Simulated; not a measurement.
# C_Si (0) in a 64-atom cell of Si (Fd-3m)

Wanted: the geometry of C_Si at charge 0 in Si (Fd-3m), and the states that it brings. We take a cell of 64 host atoms with 1 Si taken out and 1 C put in.

Method: plane-wave PAW DFT, PBE; relaxation and single points of a defect supercell.

Report form: the programs' logs are mostly left out.

## 1. Set-up

The cell holds 64 atoms: 63 Si and 1 C. Cell: a = 10.940 Å, b = 10.940 Å, c = 10.940 Å, α = 90.0°, β = 90.0°, γ = 90.0°. It derives from Si (space group Fd-3m). Nearest the centre at fractional (0.500, 0.500, 0.500): C57 at 0.00 Å, Si16 at 2.37 Å, Si38 at 2.37 Å, Si23 at 2.37 Å, Si61 at 2.37 Å, Si28 at 3.87 Å, Si19 at 3.87 Å, Si12 at 3.87 Å.

Structure file:

```xyz
64
Lattice="10.9396 0.0000 0.0000 0.0000 10.9396 0.0000 0.0000 0.0000 10.9396" Properties=species:S:1:pos:R:3 pbc="T T T"
Si    0.0000    0.0000    0.0000
Si    0.0000    2.7349    2.7349
Si    2.7349    0.0000    2.7349
Si    2.7349    2.7349    0.0000
Si    1.3674    1.3674    1.3674
Si    1.3674    4.1023    4.1023
Si    4.1023    1.3674    4.1023
Si    4.1023    4.1023    1.3674
Si    0.0000    0.0000    5.4698
Si    0.0000    2.7349    8.2047
Si    2.7349    0.0000    8.2047
Si    2.7349    2.7349    5.4698
Si    1.3674    1.3674    6.8372
Si    1.3674    4.1023    9.5721
Si    4.1023    1.3674    9.5721
Si    4.1023    4.1023    6.8372
Si    0.0000    5.4698    0.0000
Si    0.0000    8.2047    2.7349
Si    2.7349    5.4698    2.7349
Si    2.7349    8.2047    0.0000
Si    1.3674    6.8372    1.3674
Si    1.3674    9.5721    4.1023
Si    4.1023    6.8372    4.1023
Si    4.1023    9.5721    1.3674
Si    0.0000    5.4698    5.4698
Si    0.0000    8.2047    8.2047
Si    2.7349    5.4698    8.2047
Si    2.7349    8.2047    5.4698
Si    1.3674    6.8372    6.8372
Si    1.3674    9.5721    9.5721
Si    4.1023    6.8372    9.5721
Si    4.1023    9.5721    6.8372
Si    5.4698    0.0000    0.0000
Si    5.4698    2.7349    2.7349
Si    8.2047    0.0000    2.7349
Si    8.2047    2.7349    0.0000
Si    6.8372    1.3674    1.3674
Si    6.8372    4.1023    4.1023
Si    9.5721    1.3674    4.1023
Si    9.5721    4.1023    1.3674
Si    5.4698    0.0000    5.4698
Si    5.4698    2.7349    8.2047
Si    8.2047    0.0000    8.2047
Si    8.2047    2.7349    5.4698
Si    6.8372    1.3674    6.8372
Si    6.8372    4.1023    9.5721
Si    9.5721    1.3674    9.5721
Si    9.5721    4.1023    6.8372
Si    5.4698    5.4698    0.0000
Si    5.4698    8.2047    2.7349
Si    8.2047    5.4698    2.7349
Si    8.2047    8.2047    0.0000
Si    6.8372    6.8372    1.3674
Si    6.8372    9.5721    4.1023
Si    9.5721    6.8372    4.1023
Si    9.5721    9.5721    1.3674
C     5.4698    5.4698    5.4698
Si    5.4698    8.2047    8.2047
Si    8.2047    5.4698    8.2047
Si    8.2047    8.2047    5.4698
Si    6.8372    6.8372    6.8372
Si    6.8372    9.5721    9.5721
Si    9.5721    6.8372    9.5721
Si    9.5721    9.5721    6.8372
```

Screening for the image-charge correction: ε∞ = 12.98, ε0 = 12.98, from a response run on this crystal (DFPT, PBE) at that run's own cell.

The cell's shortest repeat is 10.9 Å.

## 2. Relaxation, PBE

Random displacements of about 0.05 Å break the site symmetry at the start, so that the relaxation can reach a distorted minimum if there is one. Forces are taken at the zone centre alone.

q0.relax_smeared/input.yaml

```yaml
crystal:
  lattice:
    - [5.46978413, 0.0, 0.0]
    - [0.0, 5.46978413, 0.0]
    - [0.0, 0.0, 5.46978413]
  atoms:
    - { symbol: Si, position: [0.0, 0.0, 0.0] }
    - { symbol: Si, position: [0.0, 0.5, 0.5] }
    - { symbol: Si, position: [0.5, 0.0, 0.5] }
    - { symbol: Si, position: [0.5, 0.5, 0.0] }
    - { symbol: Si, position: [0.25, 0.25, 0.25] }
    - { symbol: Si, position: [0.25, 0.75, 0.75] }
    - { symbol: Si, position: [0.75, 0.25, 0.75] }
    - { symbol: Si, position: [0.75, 0.75, 0.25] }
  supercell: [2, 2, 2]
  defects: [{ substitution: { at: 56, symbol: C } }]
basis:
  ecutwfc: 420
  xc_grid: 2
hamiltonian:
  xc: pbe
kpoints:
  mp_grid: { grid: [1, 1, 1] }
scf:
  occupations: { method: fermi_dirac, width: 0.01 }
  max_iter: 60
output:
  forces: true
  charged_corrections: { epsilon: 12.98, static_epsilon: 12.98 }
relax:
  f_tol: 0.01
  max_steps: 80
  random_displacement: { amplitude: 0.05, seed: 557 }
checkpoint:
  write: "../q0.relax_smeared.run"
  compress: false
  write_wavefunctions: true
  write_every: 100000
```

Run with:

```
> dft run input.yaml --threads 4 --pin off --max-ram 9420MiB --backend cpu --events-out ev --progress --plain --runs-dir out
```

Elapsed: 29 s, on 4 threads of Arm Neoverse V1, shared host; peak memory 1.1 GiB.

Relaxation path:

| step | energy less that of the first step (eV) | largest force component (eV/Å) |
| --- | --- | --- |
| 1 | 0.0000 | 2.1008 |
| 2 | -2.2516 | 1.0687 |
| 3 | -2.8446 | 0.4951 |
| 4 | -2.9720 | 0.1854 |
| 5 | -2.9838 | 0.0058 |
| 6 | -2.9838 | 0.0058 |

The atoms that moved most (Å, from the sites as typed, ahead of the random displacement, the mean shift of all atoms taken out):

| atom | dx | dy | dz | length |
| --- | --- | --- | --- | --- |
| Si16 | 0.193 | 0.193 | -0.193 | 0.334 |
| Si38 | -0.193 | 0.193 | 0.192 | 0.334 |
| Si23 | 0.193 | -0.193 | 0.192 | 0.334 |
| Si61 | -0.192 | -0.192 | -0.193 | 0.333 |
| Si34 | -0.008 | 0.065 | 0.064 | 0.092 |
| Si28 | 0.064 | -0.065 | 0.007 | 0.091 |
| Si44 | -0.065 | 0.064 | 0.007 | 0.091 |
| Si51 | -0.065 | 0.008 | 0.064 | 0.091 |

The largest force component ends at 0.0058 eV/Å, within the tolerance of 0.01 eV/Å. The energy fell by 2.98 eV, counted from the randomly displaced start.

Neighbours of C57 at the end:

| atom | distance (Å) |
| --- | --- |
| Si38 | 2.035 |
| Si23 | 2.035 |
| Si16 | 2.035 |
| Si61 | 2.035 |
| Si28 | 3.776 |
| Si51 | 3.777 |
| Si58 | 3.777 |
| Si34 | 3.777 |
| Si44 | 3.777 |
| Si50 | 3.777 |
| Si60 | 3.777 |
| Si59 | 3.777 |
| Si27 | 3.777 |
| Si19 | 3.777 |
| Si42 | 3.778 |
| Si12 | 3.778 |

## 3. Single point on the relaxed structure

Defect states can disperse in a cell of this size, so the energy is taken again at a 2×2×2 shifted mesh, on the relaxed structure. This run also reports how far each state near the gap is spread.

The sampling is now a 2×2×2 shifted mesh.

q0.point/input.yaml

```yaml
crystal:
  checkpoint: "../q0.relax_smeared.run"
  host: checkpoint
basis:
  ecutwfc: 420
  xc_grid: 2
hamiltonian:
  xc: pbe
kpoints:
  mp_grid: { grid: [2, 2, 2], shift: [0.5, 0.5, 0.5] }
scf:
  occupations: { method: fermi_dirac, width: 0.01 }
  max_iter: 60
output:
  forces: true
  eigenvalues: true
  charged_corrections:
    epsilon: 12.98
    static_epsilon: 12.98
    defect_position: [0.5, 0.5, 0.5]
  eigenstates: { localisation: true }
  populations: true
  band_densities: [{ bands: [v1, v1] }, { bands: [c1, c1] }]
  write_density: true
  write_potential: true
  volumetric_format: npy
  elf: true
checkpoint:
  read: "../q0.relax_smeared.run"
  write: "../q0.point.run"
  compress: false
  write_wavefunctions: false
  write_every: 100000
```

It took 82 s on 4 threads; peak memory 4.7 GiB.

Under PBE at a 2×2×2 shifted mesh the largest force component on this structure is 0.03 eV/Å.

States next to the filling edge at the first k-point, on the run's own zero (eigenstates.tsv). The participation number counts the atoms that a state is spread over, of 64; bands count from 0.

| spin | band | energy (eV) | occupation | participation | largest share on | share |
| --- | --- | --- | --- | --- | --- | --- |
| both | 122 | 4.904 | 2.00 | 56.0 | Si53 | 0.03 |
| both | 123 | 5.165 | 2.00 | 52.6 | Si1 | 0.04 |
| both | 124 | 5.165 | 2.00 | 52.6 | Si1 | 0.04 |
| both | 125 | 5.254 | 2.00 | 54.0 | Si29 | 0.03 |
| both | 126 | 5.670 | 2.00 | 61.3 | Si25 | 0.02 |
| both | 127 | 5.670 | 2.00 | 61.3 | Si49 | 0.02 |
| both | 128 | 6.806 | 0.00 | 50.9 | C57 | 0.04 |
| both | 129 | 6.867 | 0.00 | 61.5 | Si28 | 0.03 |
| both | 130 | 6.867 | 0.00 | 61.5 | Si50 | 0.02 |
| both | 131 | 7.184 | 0.00 | 55.8 | Si5 | 0.03 |
| both | 132 | 7.309 | 0.00 | 62.3 | Si9 | 0.02 |

Under PBE at the first k-point of a 2×2×2 shifted mesh, the highest filled state is spread over 61 of 64 atoms, and the lowest empty one, 1.14 eV above it, is spread over 51 of 64 atoms.

Valence electrons by atom (Löwdin), nearest atoms first, with the excess over far atoms of the same element, which can also hold differences between inequivalent host sites (the log counts sites from 0):

| atom | distance from the centre (Å) | electrons | excess |
| --- | --- | --- | --- |
| C57 | 0.01 | 4.737 | - |
| Si61 | 2.03 | 3.722 | -0.241 |
| Si23 | 2.03 | 3.722 | -0.241 |
| Si38 | 2.04 | 3.722 | -0.241 |
| Si16 | 2.04 | 3.722 | -0.241 |
| Si58 | 3.77 | 3.978 | 0.016 |
| Si60 | 3.77 | 3.978 | 0.016 |
| Si59 | 3.77 | 3.978 | 0.016 |

Smooth density of the highest filled band in the ac plane at fractional y = 0.500, through the centre, with atoms of Si and C within 0.45 Å of it.

Values in units of 1e-3 Å⁻³, 13 rows by 16 columns, each cell a mean:
```
1.9 2.0 0.7 0.1 0.1 0.5 2.3 3.4 3.1 3.0 0.8 0.1 0.1 0.4 1.7 2.1
1.0 1.3 1.0 0.7 1.1 1.4 1.4 1.7 1.7 1.5 1.3 1.2 0.8 0.9 1.3 1.1
0.1 0.3 1.1 1.6 2.5 2.9 0.8 0.2 0.1 0.5 2.2 2.9 1.7 1.4 0.5 0.1
0.0 0.3 1.9 2.6 1.7 2.6 0.9 0.1 0.1 0.6 2.2 2.1 2.1 2.4 0.6 0.1
0.8 1.0 1.6 2.2 2.0 2.4 1.3 0.3 0.2 0.9 2.3 2.2 2.1 1.9 1.1 0.9
3.0 3.0 0.9 0.3 0.3 0.6 0.8 2.3 2.7 1.1 0.6 0.4 0.2 0.6 2.3 3.3
2.1 3.3 0.8 0.1 0.1 0.1 0.8 5.3 6.8 1.5 0.2 0.1 0.0 0.5 2.7 2.8
2.7 2.5 1.0 0.5 0.5 0.9 0.9 1.4 1.6 1.0 0.9 0.7 0.5 0.7 2.1 2.9
0.5 0.7 1.8 2.8 2.4 2.8 1.3 0.2 0.1 0.9 2.4 2.6 2.6 2.3 0.9 0.5
0.0 0.3 1.6 2.1 1.5 2.5 0.8 0.1 0.1 0.5 2.1 2.0 1.7 2.1 0.5 0.0
0.2 0.5 1.1 1.6 2.5 2.7 0.8 0.3 0.3 0.6 2.2 3.0 1.7 1.3 0.6 0.2
1.4 1.6 1.0 0.5 0.7 1.0 1.7 2.4 2.5 2.0 1.1 0.8 0.5 0.8 1.5 1.5
1.7 1.9 0.6 0.1 0.0 0.4 2.3 3.0 2.6 2.9 0.8 0.1 0.0 0.3 1.5 1.9
```
Columns run along a (10.9 Å), rows up along c (10.9 Å). Atoms in or near the plane, at fractional coordinates: Si at (0.00, 0.00), Si at (0.26, 0.26), Si at (0.00, 0.50), Si at (0.26, 0.74), Si at (0.50, 0.00), Si at (0.74, 0.26), C at (0.50, 0.50), Si at (0.74, 0.74).

Smooth density of the lowest empty band in the ac plane at fractional y = 0.500, through the centre, with atoms of Si and C within 0.45 Å of it.

Values in units of 1e-2 Å⁻³, 13 rows by 16 columns, each cell a mean:
```
0.4 0.3 0.1 0.1 0.1 0.0 0.1 0.1 0.1 0.1 0.0 0.0 0.1 0.1 0.2 0.4
0.1 0.2 0.4 0.2 0.1 0.1 0.1 0.0 0.0 0.1 0.1 0.1 0.2 0.4 0.3 0.1
0.1 0.2 0.3 0.2 0.1 0.1 0.1 0.1 0.1 0.1 0.1 0.1 0.2 0.3 0.2 0.1
0.1 0.1 0.1 0.1 0.1 0.1 0.2 0.2 0.2 0.2 0.1 0.1 0.1 0.1 0.1 0.1
0.0 0.1 0.1 0.1 0.1 0.4 0.5 0.2 0.2 0.4 0.4 0.2 0.1 0.1 0.1 0.0
0.1 0.1 0.0 0.1 0.2 0.3 0.3 0.9 1.1 0.3 0.4 0.2 0.1 0.0 0.1 0.1
0.1 0.1 0.0 0.1 0.2 0.2 0.2 2.4 2.9 0.5 0.2 0.2 0.1 0.0 0.1 0.1
0.1 0.1 0.1 0.1 0.2 0.4 0.3 0.5 0.6 0.3 0.4 0.2 0.1 0.1 0.1 0.1
0.0 0.0 0.1 0.1 0.1 0.3 0.4 0.3 0.2 0.4 0.4 0.2 0.1 0.1 0.1 0.0
0.1 0.1 0.1 0.1 0.1 0.1 0.1 0.1 0.1 0.1 0.1 0.1 0.1 0.1 0.1 0.1
0.1 0.2 0.3 0.3 0.1 0.1 0.1 0.0 0.0 0.1 0.1 0.1 0.2 0.3 0.3 0.1
0.2 0.2 0.3 0.2 0.1 0.1 0.1 0.1 0.1 0.1 0.1 0.1 0.2 0.3 0.3 0.2
0.4 0.3 0.1 0.1 0.1 0.0 0.1 0.1 0.1 0.1 0.0 0.0 0.1 0.1 0.2 0.4
```
Columns run along a (10.9 Å), rows up along c (10.9 Å). Atoms in or near the plane, at fractional coordinates: Si at (0.00, 0.00), Si at (0.26, 0.26), Si at (0.00, 0.50), Si at (0.26, 0.74), Si at (0.50, 0.00), Si at (0.74, 0.26), C at (0.50, 0.50), Si at (0.74, 0.74).

Electrostatic potential energy in the ac plane at fractional y = 0.500, through the centre, with atoms of Si and C within 0.45 Å of it. With pseudopotentials it is smooth inside the atoms' cores, unlike the true potential.

Ten even steps from '0' (-50 eV) to '9' (9 eV), each cell a mean:
```
0269999999999720148999999999841
5789999999999875689999999999986
9999999999999999999999999999999
9999999889999999999999888999999
9999987436899999999997435899999
9999973001699999999984001589999
9999983002699999999984001689999
9999997556899999999998556899999
9999999999999999999999999999999
8899999999999999999999999999998
3579999999999975689999999999863
0168999999999830069999999999830
0269999999999841279999999999841
5789999999999988899999999999986
9999999999998999999999999999999
9999998878999999999998878999999
9999986224799999999986324799999
9999973001689999999984000589999
9999984103799999999985102699999
9999998667899999999998767899999
9999999999999999999999999999999
8899999999999988899999999999998
3579999999999853368999999999863
0168999999999610038999999999830
```
Columns run along a (10.9 Å; values clipped at the 3rd and 97th percentile), rows up along c (10.9 Å). Atoms in or near the plane, at fractional coordinates: Si at (0.00, 0.00), Si at (0.26, 0.26), Si at (0.00, 0.50), Si at (0.26, 0.74), Si at (0.50, 0.00), Si at (0.74, 0.26), C at (0.50, 0.50), Si at (0.74, 0.74).

## 4. A twin run

The same structure is run with another model, to see what that does to the forces and levels; the change is named below.

q0.try0/input.yaml

```yaml
crystal:
  lattice:
    - [10.93956825, 0.0, 0.0]
    - [0.0, 10.93956825, 0.0]
    - [0.0, 0.0, 10.93956825]
  atoms:
    - { symbol: Si, position: [-0.00025424, -0.00042825, -0.0002263] }
    - { symbol: Si, position: [-0.00066831, 0.24974318, 0.24998497] }
[... 13 atom lines left out ...]
    - { symbol: Si, position: [0.39241891, 0.3921882, 0.60715458] }
[... 6 atom lines left out ...]
    - { symbol: Si, position: [0.39241486, 0.60696485, 0.39235593] }
[... 3 atom lines left out ...]
    - { symbol: Si, position: [0.25558246, 0.50021375, 0.74387394] }
    - { symbol: Si, position: [0.25564295, 0.74366992, 0.50041658] }
[... 9 atom lines left out ...]
    - { symbol: Si, position: [0.60714874, 0.39223615, 0.3923727] }
[... 11 atom lines left out ...]
    - { symbol: Si, position: [0.50046271, 0.74375776, 0.25562531] }
    - { symbol: Si, position: [0.74386528, 0.50028726, 0.25560911] }
[... 5 atom lines left out ...]
    - { symbol: C, position: [0.4998, 0.49962643, 0.49978331] }
    - { symbol: Si, position: [0.49914178, 0.74373272, 0.74392214] }
    - { symbol: Si, position: [0.74394579, 0.49883877, 0.74393391] }
    - { symbol: Si, position: [0.74399478, 0.74372491, 0.49903779] }
    - { symbol: Si, position: [0.60723982, 0.60700489, 0.6071633] }
[... 2 atom lines left out ...]
    - { symbol: Si, position: [0.87199378, 0.87175782, 0.62452763] }
  host:
    repeats: [2, 2, 2]
    atoms:
      - { symbol: Si, position: [0.0, 0.0, 0.0] }
      - { symbol: Si, position: [0.0, 0.5, 0.5] }
      # ... 6 more atoms of the perfect host
basis:
  ecutwfc: 420
  xc_grid: 2
  ecutrho_ratio: 6
hamiltonian:
  xc: rpbe
kpoints:
  mp_grid: { grid: [1, 1, 1] }
scf:
  occupations: { method: fermi_dirac, width: 0.01 }
  max_iter: 60
output:
  forces: true
  eigenvalues: true
  charged_corrections:
    epsilon: 12.98
    static_epsilon: 12.98
    defect_position: [0.5, 0.5, 0.5]
```

It took 8.6 s on 4 threads; peak memory 1.4 GiB; 33 s of CPU time.

The change under test: hamiltonian.xc = "rpbe" (was "pbe") and basis.ecutrho_ratio = 6. Keys that steer the run, such as step limits, occupations and the start, can differ too, as the input shows.

With another functional, other potentials or another cell content the total energies don't compare. The largest force component is 0.030 eV/Å, against 0.006 at the end of the first run.

## 5. Results

| Item | Value |
| --- | --- |
| charge | 0 |
| total moment | none, the run has no spin polarisation |
| energy gained in the first finished relaxation of this state as set up | 2.98 eV, from the randomly displaced start |
| largest displacement from the ideal sites | 0.33 Å |
| neighbours of C57 | Si 2.03, Si 2.03, Si 2.03, Si 2.03, Si 3.78, Si 3.78, Si 3.78, Si 3.78, Si 3.78, Si 3.78, Si 3.78, Si 3.78, Si 3.78, Si 3.78 Å |
| move of C57 off its site | 0.00 Å |
| highest filled state at the first k-point | spread over 61 of 64 atoms |
| lowest empty state at the first k-point | 1.14 eV above it, spread over 51 of 64 atoms |

In words: At charge 0 the cell relaxes by 2.98 eV from its start (a figure that depends in part on that start) in its first finished relaxation; after the last one (PBE) atoms stand up to 0.33 Å from the ideal sites; at the first k-point the highest filled state is spread over 61 of 64 atoms and the lowest empty one lies 1.14 eV above it. place-levels (PBE) holds charge 0 at 0 μB (lowest) and 2 μB (1.11 eV over the lowest). The energy fell by 2.984 eV from the randomly displaced start; against the sites as typed, Si16 ends farthest off, by 0.33 Å, once the mean shift is taken out. What this leaves open: PBE makes the gap too small and tends to spread out bound carriers.

[Logs are printed without paths, hosts, clocks, repeated set-up lines and the standing remarks that a program may print on its own settings, such as how far it seeks lower states.]

[Hosts, paths, dates, database ids (printed as entryN), source tags and the programs' standing remarks are cut or masked in the printed files.]

[A defect's name tells the site on which it was built; relaxed atoms can leave that site.]

[For some hosts the program warned that the k-mesh of the response run may be too coarse for force constants and the static dielectric constant; such warnings are not shown here.]
